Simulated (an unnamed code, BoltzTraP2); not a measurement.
## GaN: deformation potentials from strained cells

What does a small strain do to the gap and valleys of GaN?

Calculated with the unnamed code; DFT LDA, scalar-relativistic, plane waves, PAW; PAW set soft_1.

**1. Set-up**

It takes space group F-43m (No. 216, cubic). The conventional cell has a = 4.507 Å, b = 4.507 Å, c = 4.507 Å, α = 90.00°, β = 90.00°, γ = 90.00°. Ga has 4 N at 1.95 Å nearest. Nearest to N lie 4 Ga at 1.95 Å. Farther neighbours and most contacts between anions are not listed.

**2. The cell as tabulated**

The cell keeps its given size, so that the results do not carry the functional's error in volume. Symmetry or small forces leave the ions in place.

Contents of input.yaml:

```yaml
crystal:
  lattice:
    - [0.0, 2.253501, 2.253501]
    - [2.253501, 0.0, 2.253501]
    - [2.253501, 2.253501, 0.0]
  atoms:
    - { symbol: Ga, position: [0.0, 0.0, 0.0] }
    - { symbol: "N", position: [0.25, 0.25, 0.25] }
kpoints:
  mp_grid: { grid: [10, 10, 10] }
hamiltonian:
  xc: lda
  pseudopotentials: { kind: paw, paw: { folder: soft_1 }, xc_functional: pbe }
scf:
  occupations: { method: gaussian, width: 0.02 }
output:
  forces: true
  stress: true
  eigenvalues: true
  populations: true
```

Launch:

```
dft run input.yaml --threads 4 --pin off --max-ram 9216MiB --backend cpu --events-out ev --progress --plain --runs-dir out
```

Numbers of over 12 decimals in the logs are rounded to 6 here.

What it wrote:

```text
Engine: dft, aarch64-unknown-linux-gnu
Pseudopotentials: kind: paw
Pseudopotential: Ga, paw, valence charge 13, recommended cutoff 420 eV (normal), soft_1/Ga.paw
Pseudopotential: N, paw, valence charge 5, recommended cutoff 420 eV (normal), soft_1/N.paw
Functional definition: SPW92
  exchange = slater_x
  correlation = pw_c
Crystal: 2 atoms, lattice volume = 22.888 Å³
[...]
k-point 1: bands = [... 5 lower, -4.0002, 8.1754, 9.1603, 9.1603, 11.8436, 18.8911, 19.5574, 19.5574]
  k-point 2: bands = [... 5 lower, -3.9990, 6.3574, 8.8943, 8.8943, 12.8945, 18.1186, 19.8239, 19.8239]
  k-point 46: bands = [... 5 lower, -1.8566, 3.4355, 5.6353, 5.6607, 15.0000, 17.3039, 19.8672, 20.2615]
--- Löwdin populations: 2 sites ---
  site symbol       q [e]
     0     Ga     12.2578
     1      N      5.7172
  spilling = 0.001388 (of n_electrons = 18.000000)
[key lines of the parts left out:]
SCF converged after 7 iterations
Free energy (F): -4082.071386 eV
Fermi energy:    10.136320 eV
P = ⅓ Tr σ = -6.5003 GPa (-65.003 kbar)
```

It took 0.79 s on 4 threads of Arm Neoverse V2, shared host; peak memory 0.29 GiB.

Numbers from this step:

```
free energy                         : -4082.0714 eV
pressure                            : -6.500 GPa
energy per atom                     : -2041.0357 eV
volume per atom                     : 11.44 Å³/atom
VBM k                               : 0, 0, 0
CBM k                               : 0, 0, 0
gap on the ground-state mesh        : 1.736 eV
direct gap on the ground-state mesh : 1.736 eV
```

At this level the gap is 1.74 eV on the k-mesh of the self-consistent run, which can miss the band edges.

**3. Curvature at the band edges**

Central differences along 13 directions give the curvature at each extremum. Two step lengths are used, which the caption names.

input.yaml, the sections that differ from step 2:

```yaml
scf:
  occupations: { method: gaussian, width: 0.01 }
  n_extra_bands: 8
output:
  eigenvalues: true
  eigenstates:
    kpoints:
      - [0.0, 0.0, 0.0]
      - [0.0, 0.002869247, 0.002869247]
      - [0.002869247, 0.0, 0.002869247]
      - [0.002869247, 0.002869247, 0.0]
      - [0.002028864, 0.002028864, 0.004057727]
      - [-0.002028864, 0.002028864, 0.0]
      - [0.002028864, 0.004057727, 0.002028864]
      - [-0.002028864, 0.0, 0.002028864]
      [... 98 more points cut here ...]
checkpoint:
  read: start.run
  write: ck
  compress: false
  write_wavefunctions: false
  write_every: 100000
# crystal, kpoints, hamiltonian: as in step 2
```

What it wrote:

```text
[...]
Crystal: 2 atoms, lattice volume = 22.888 Å³
Basis set: ecut = 420 eV, 459 PW (Γ)
Bands: 17, of which v1, the nominal top of the filled ones, is band 9 counted from 1 (8 counted from 0)
Symmetry: 24 space group operations
[...]
k-points: 47 of 1000 (time reversal used)
[...]
--- Band table (eV; the first three rows and the last of 47) ---
  k-point 0: bands = [... 5 lower, -3.9989, 9.2681, 9.2681, 9.2681, 11.0043, 19.3935, 19.3935, 19.3935, ... 4 higher]
  k-point 1: bands = [... 5 lower, -4.0002, 8.1754, 9.1603, 9.1603, 11.8436, 18.8911, 19.5574, 19.5574, ... 4 higher]
  k-point 2: bands = [... 5 lower, -3.9990, 6.3574, 8.8943, 8.8943, 12.8945, 18.1186, 19.8239, 19.8239, ... 4 higher]
  k-point 46: bands = [... 5 lower, -1.8566, 3.4355, 5.6353, 5.6607, 15.0000, 17.3039, 19.8672, 20.2615, ... 4 higher]
[key lines of the parts left out:]
SCF converged after 6 iterations
Free energy (F): -4082.071386 eV
Fermi energy:    10.136222 eV
```

The job ended after 1.4 s (4 threads; peak memory 0.28 GiB).

Numbers from this step:

* gap: 1.736 eV
* least direct gap at the extrema: 1.736 eV

Principal masses from central differences at 0.008 and 0.03 1/Å; none where several bands meet, where no mass tensor could be fitted or where the gap at the point is too small for a parabola. Band extrema:

| band | point | k1 | k2 | k3 | valleys in the zone | degeneracy | E - E_VBM (eV) | direct gap there (eV) | m1 (m_e) | m2 (m_e) | m3 (m_e) | DOS mass of one valley (m_e) | conductivity mass (m_e) | non-parabolicity (1/eV) |
| --- | --- | --- | --- | --- | --- | --- | --- | --- | --- | --- | --- | --- | --- | --- |
| conduction | Γ | 0 | 0 | 0 | 1 | 1 | 1.736 | 1.736 | 0.159 | 0.159 | 0.159 | 0.159 | 0.159 | - |
| valence | Γ | 0 | 0 | 0 | 1 | 3 | 0 | 1.736 | - | - | - | - | - | - |

The refined gap is 1.736 eV, within a few meV of the value on the ground-state mesh. The valence top is threefold here, which spin–orbit coupling would split.

**4. Strained cell: uniform, +0.5 %**

Uniform scaling of the cell gives the volume potentials and the stiffness against it.

The cell differs from the one that the last finished run ended in (a 3.187 → 3.203 Å, b 3.187 → 3.203 Å, c 3.187 → 3.203 Å).

input.yaml, the sections that differ from step 3:

```yaml
crystal:
  lattice:
    - [0.0, 2.264768505, 2.264768505]
    - [2.264768505, 0.0, 2.264768505]
    - [2.264768505, 2.264768505, 0.0]
  atoms:
    - { symbol: Ga, position: [0.0, 0.0, 0.0] }
    - { symbol: "N", position: [0.25, 0.25, 0.25] }
kpoints:
  mp_grid: { grid: [8, 8, 8] }
output:
  forces: true
  stress: true
  eigenvalues: true
  eigenstates: { kpoints: [[0.0, 0.0, 0.0], [0.0, 0.0, 0.0]] }
  write_potential: true
  volumetric_format: npy
# hamiltonian, scf: as in step 3
# checkpoint: removed
```

What it wrote:

```text
[...]
Crystal: 2 atoms, lattice volume = 23.233 Å³
Basis set: ecut = 420 eV, 459 PW (Γ)
Bands: 17, of which v1, the nominal top of the filled ones, is band 9 counted from 1 (8 counted from 0)
Symmetry: 24 space group operations
[...]
k-points: 29 of 512 (time reversal used)
[...]
k-point 0: bands = [... 5 lower, -4.2242, 9.0434, 9.0434, 9.0434, 10.6819, 19.0750, 19.0750, 19.0750, ... 4 higher]
  k-point 1: bands = [... 5 lower, -4.2257, 7.5182, 8.8823, 8.8823, 11.8188, 18.3646, 19.3092, 19.3092, ... 4 higher]
  k-point 2: bands = [... 5 lower, -4.1160, 5.2029, 8.5260, 8.5260, 12.9609, 17.5700, 19.5387, 19.5387, ... 4 higher]
  k-point 28: bands = [... 5 lower, -2.0634, 3.3207, 5.3708, 5.4296, 15.1337, 17.1222, 19.0786, 19.8920, ... 4 higher]
[key lines of the parts left out:]
SCF converged after 7 iterations
Free energy (F): -4082.054239 eV
Fermi energy:    9.862681 eV
P = ⅓ Tr σ = -9.0088 GPa (-90.088 kbar)
```

The job ended after 0.71 s (4 threads; peak memory 0.28 GiB; 2.1 s of CPU time).

From the run's Fermi level; bands 1 to 9 are filled. Levels at the listed points:

| k1 | k2 | k3 | band 7 (eV) | band 8 (eV) | band 9 (eV) | band 10 (eV) | band 11 (eV) | band 12 (eV) |
| --- | --- | --- | --- | --- | --- | --- | --- | --- |
| 0 | 0 | 0 | -0.8192 | -0.8192 | -0.8192 | 0.8192 | 9.212 | 9.212 |
| 0 | 0 | 0 | -0.8192 | -0.8192 | -0.8192 | 0.8192 | 9.212 | 9.212 |

The pressure is -9.01 GPa.

The run ends at a pressure of -9.01 GPa.

**5. Strained cell: uniform, -0.5 %**

The opposite sign, so that central differences cancel the even orders.

The cell differs from the one that the last finished run ended in (a 3.203 → 3.171 Å, b 3.203 → 3.171 Å, c 3.203 → 3.171 Å).

input.yaml: that of step 4 with these lines changed.

```diff
@@ -2,5 +2,5 @@
   lattice:
-    - [0.0, 2.264768505, 2.264768505]
-    - [2.264768505, 0.0, 2.264768505]
-    - [2.264768505, 2.264768505, 0.0]
+    - [0.0, 2.242233495, 2.242233495]
+    - [2.242233495, 0.0, 2.242233495]
+    - [2.242233495, 2.242233495, 0.0]
   atoms:
```

What it wrote:

```text
[...]
Crystal: 2 atoms, lattice volume = 22.546 Å³
Basis set: ecut = 420 eV, 459 PW (Γ)
Bands: 17, of which v1, the nominal top of the filled ones, is band 9 counted from 1 (8 counted from 0)
Symmetry: 24 space group operations
[...]
k-points: 29 of 512 (time reversal used)
[...]
k-point 0: bands = [... 5 lower, -3.7703, 9.4988, 9.4988, 9.4988, 11.3327, 19.7177, 19.7177, 19.7177, ... 4 higher]
  k-point 1: bands = [... 5 lower, -3.7720, 7.9801, 9.3316, 9.3316, 12.4458, 19.0051, 19.9602, 19.9602, ... 4 higher]
  k-point 2: bands = [... 5 lower, -3.7082, 5.6043, 8.9618, 8.9618, 13.6028, 18.1980, 20.1873, 20.1873, ... 4 higher]
  k-point 28: bands = [... 5 lower, -1.5897, 3.6639, 5.6945, 5.7368, 15.6497, 17.8776, 19.7696, 20.4734, ... 4 higher]
[key lines of the parts left out:]
SCF converged after 7 iterations
Free energy (F): -4082.081988 eV
Fermi energy:    10.415773 eV
P = ⅓ Tr σ = -3.8150 GPa (-38.150 kbar)
```

Elapsed: 0.72 s, on 4 threads; peak memory 0.27 GiB.

From the run's Fermi level; bands 1 to 9 are filled. Levels at the listed points:

| k1 | k2 | k3 | band 7 (eV) | band 8 (eV) | band 9 (eV) | band 10 (eV) | band 11 (eV) | band 12 (eV) |
| --- | --- | --- | --- | --- | --- | --- | --- | --- |
| 0 | 0 | 0 | -0.917 | -0.917 | -0.917 | 0.9169 | 9.302 | 9.302 |
| 0 | 0 | 0 | -0.917 | -0.917 | -0.917 | 0.9169 | 9.302 | 9.302 |

The pressure is -3.82 GPa.

The run ends at a pressure of -3.82 GPa.

**6. Strained cell: along z, +0.5 %**

A stretch along z lowers the symmetry: it can split degenerate edges and shift valleys on the z axis against those on x and y.

The cell differs from the one that the last finished run ended in (a 3.171 → 3.195 Å, b 3.171 → 3.195 Å, c 3.171 → 3.187 Å).

input.yaml: that of step 5 with these lines changed.

```diff
@@ -2,5 +2,5 @@
   lattice:
-    - [0.0, 2.242233495, 2.242233495]
-    - [2.242233495, 0.0, 2.242233495]
-    - [2.242233495, 2.242233495, 0.0]
+    - [0.0, 2.253501, 2.264768505]
+    - [2.253501, 0.0, 2.264768505]
+    - [2.253501, 2.253501, 0.0]
   atoms:
```

What it wrote:

```text
[...]
Crystal: 2 atoms, lattice volume = 23.002 Å³
Basis set: ecut = 420 eV, 459 PW (Γ)
Bands: 17, of which v1, the nominal top of the filled ones, is band 9 counted from 1 (8 counted from 0)
Symmetry: 8 space group operations
[...]
k-points: 59 of 512 (time reversal used)
[...]
k-point 0: bands = [... 5 lower, -4.0741, 9.1774, 9.2011, 9.2011, 10.8965, 19.2825, 19.2825, 19.2963, ... 4 higher]
  k-point 1: bands = [... 5 lower, -4.0759, 7.6703, 9.0205, 9.0397, 12.0253, 18.5753, 19.5239, 19.5246, ... 4 higher]
  k-point 2: bands = [... 5 lower, -3.9813, 5.3350, 8.6556, 8.6828, 13.1726, 17.7763, 19.7349, 19.7712, ... 4 higher]
  k-point 58: bands = [... 5 lower, -2.2097, 2.9693, 6.5056, 6.5056, 12.4717, 15.6959, 20.6141, 22.9137, ... 4 higher]
[key lines of the parts left out:]
SCF converged after 7 iterations
Free energy (F): -4082.065859 eV
Fermi energy:    10.048823 eV
P = ⅓ Tr σ = -7.3614 GPa (-73.614 kbar)
```

It took 1.1 s on 4 threads; peak memory 0.3 GiB.

From the run's Fermi level; bands 1 to 9 are filled. Levels at the listed points:

| k1 | k2 | k3 | band 7 (eV) | band 8 (eV) | band 9 (eV) | band 10 (eV) | band 11 (eV) | band 12 (eV) |
| --- | --- | --- | --- | --- | --- | --- | --- | --- |
| 0 | 0 | 0 | -0.8714 | -0.8477 | -0.8477 | 0.8477 | 9.234 | 9.234 |
| 0 | 0 | 0 | -0.8714 | -0.8477 | -0.8477 | 0.8477 | 9.234 | 9.234 |

The run ends at a pressure of -7.36 GPa.

**7. Strained cell: along z, -0.5 %**

The same strain reversed: the difference of the two runs gives the linear term.

The cell differs from the one that the last finished run ended in (a 3.195 → 3.179 Å, b 3.195 → 3.179 Å, γ 59.8 → 60.2°).

input.yaml: that of step 6 with these lines changed.

```diff
@@ -2,4 +2,4 @@
   lattice:
-    - [0.0, 2.253501, 2.264768505]
-    - [2.253501, 0.0, 2.264768505]
+    - [0.0, 2.253501, 2.242233495]
+    - [2.253501, 0.0, 2.242233495]
     - [2.253501, 2.253501, 0.0]
```

What it wrote:

```text
[...]
Crystal: 2 atoms, lattice volume = 22.773 Å³
Basis set: ecut = 420 eV, 459 PW (Γ)
Bands: 17, of which v1, the nominal top of the filled ones, is band 9 counted from 1 (8 counted from 0)
Symmetry: 8 space group operations
[...]
k-points: 59 of 512 (time reversal used)
[...]
k-point 0: bands = [... 5 lower, -3.9228, 9.3372, 9.3372, 9.3606, 11.1135, 19.4921, 19.5059, 19.5059, ... 4 higher]
  k-point 1: bands = [... 5 lower, -3.9246, 7.8243, 9.1703, 9.1896, 12.2344, 18.7888, 19.7402, 19.7422, ... 4 higher]
  k-point 2: bands = [... 5 lower, -3.8454, 5.4688, 8.8007, 8.8280, 13.3865, 17.9857, 19.9497, 19.9887, ... 4 higher]
  k-point 58: bands = [... 5 lower, -2.0252, 3.1537, 6.5714, 6.5714, 12.5829, 15.7999, 20.9281, 23.1354, ... 4 higher]
[key lines of the parts left out:]
SCF converged after 7 iterations
Free energy (F): -4082.075205 eV
Fermi energy:    10.237051 eV
P = ⅓ Tr σ = -5.6312 GPa (-56.312 kbar)
```

Elapsed: 1.1 s, on 4 threads; peak memory 0.29 GiB; 3.5 s of CPU time.

From the run's Fermi level; bands 1 to 9 are filled. Levels at the listed points:

| k1 | k2 | k3 | band 7 (eV) | band 8 (eV) | band 9 (eV) | band 10 (eV) | band 11 (eV) | band 12 (eV) |
| --- | --- | --- | --- | --- | --- | --- | --- | --- |
| 0 | 0 | 0 | -0.8999 | -0.8999 | -0.8764 | 0.8764 | 9.255 | 9.269 |
| 0 | 0 | 0 | -0.8999 | -0.8999 | -0.8764 | 0.8764 | 9.255 | 9.269 |

The run ends at a pressure of -5.63 GPa.

[end of part 1 of 2]

[Launcher and loader lines and one remark on files are left out of these logs.]

[Logs are printed without paths, hosts, clocks, repeated set-up lines and the standing remarks that a program may print on its own settings, such as how far it seeks lower states.]

[Hosts, paths, dates, database ids (printed as entryN), source tags and the programs' standing remarks are cut or masked in the printed files.]
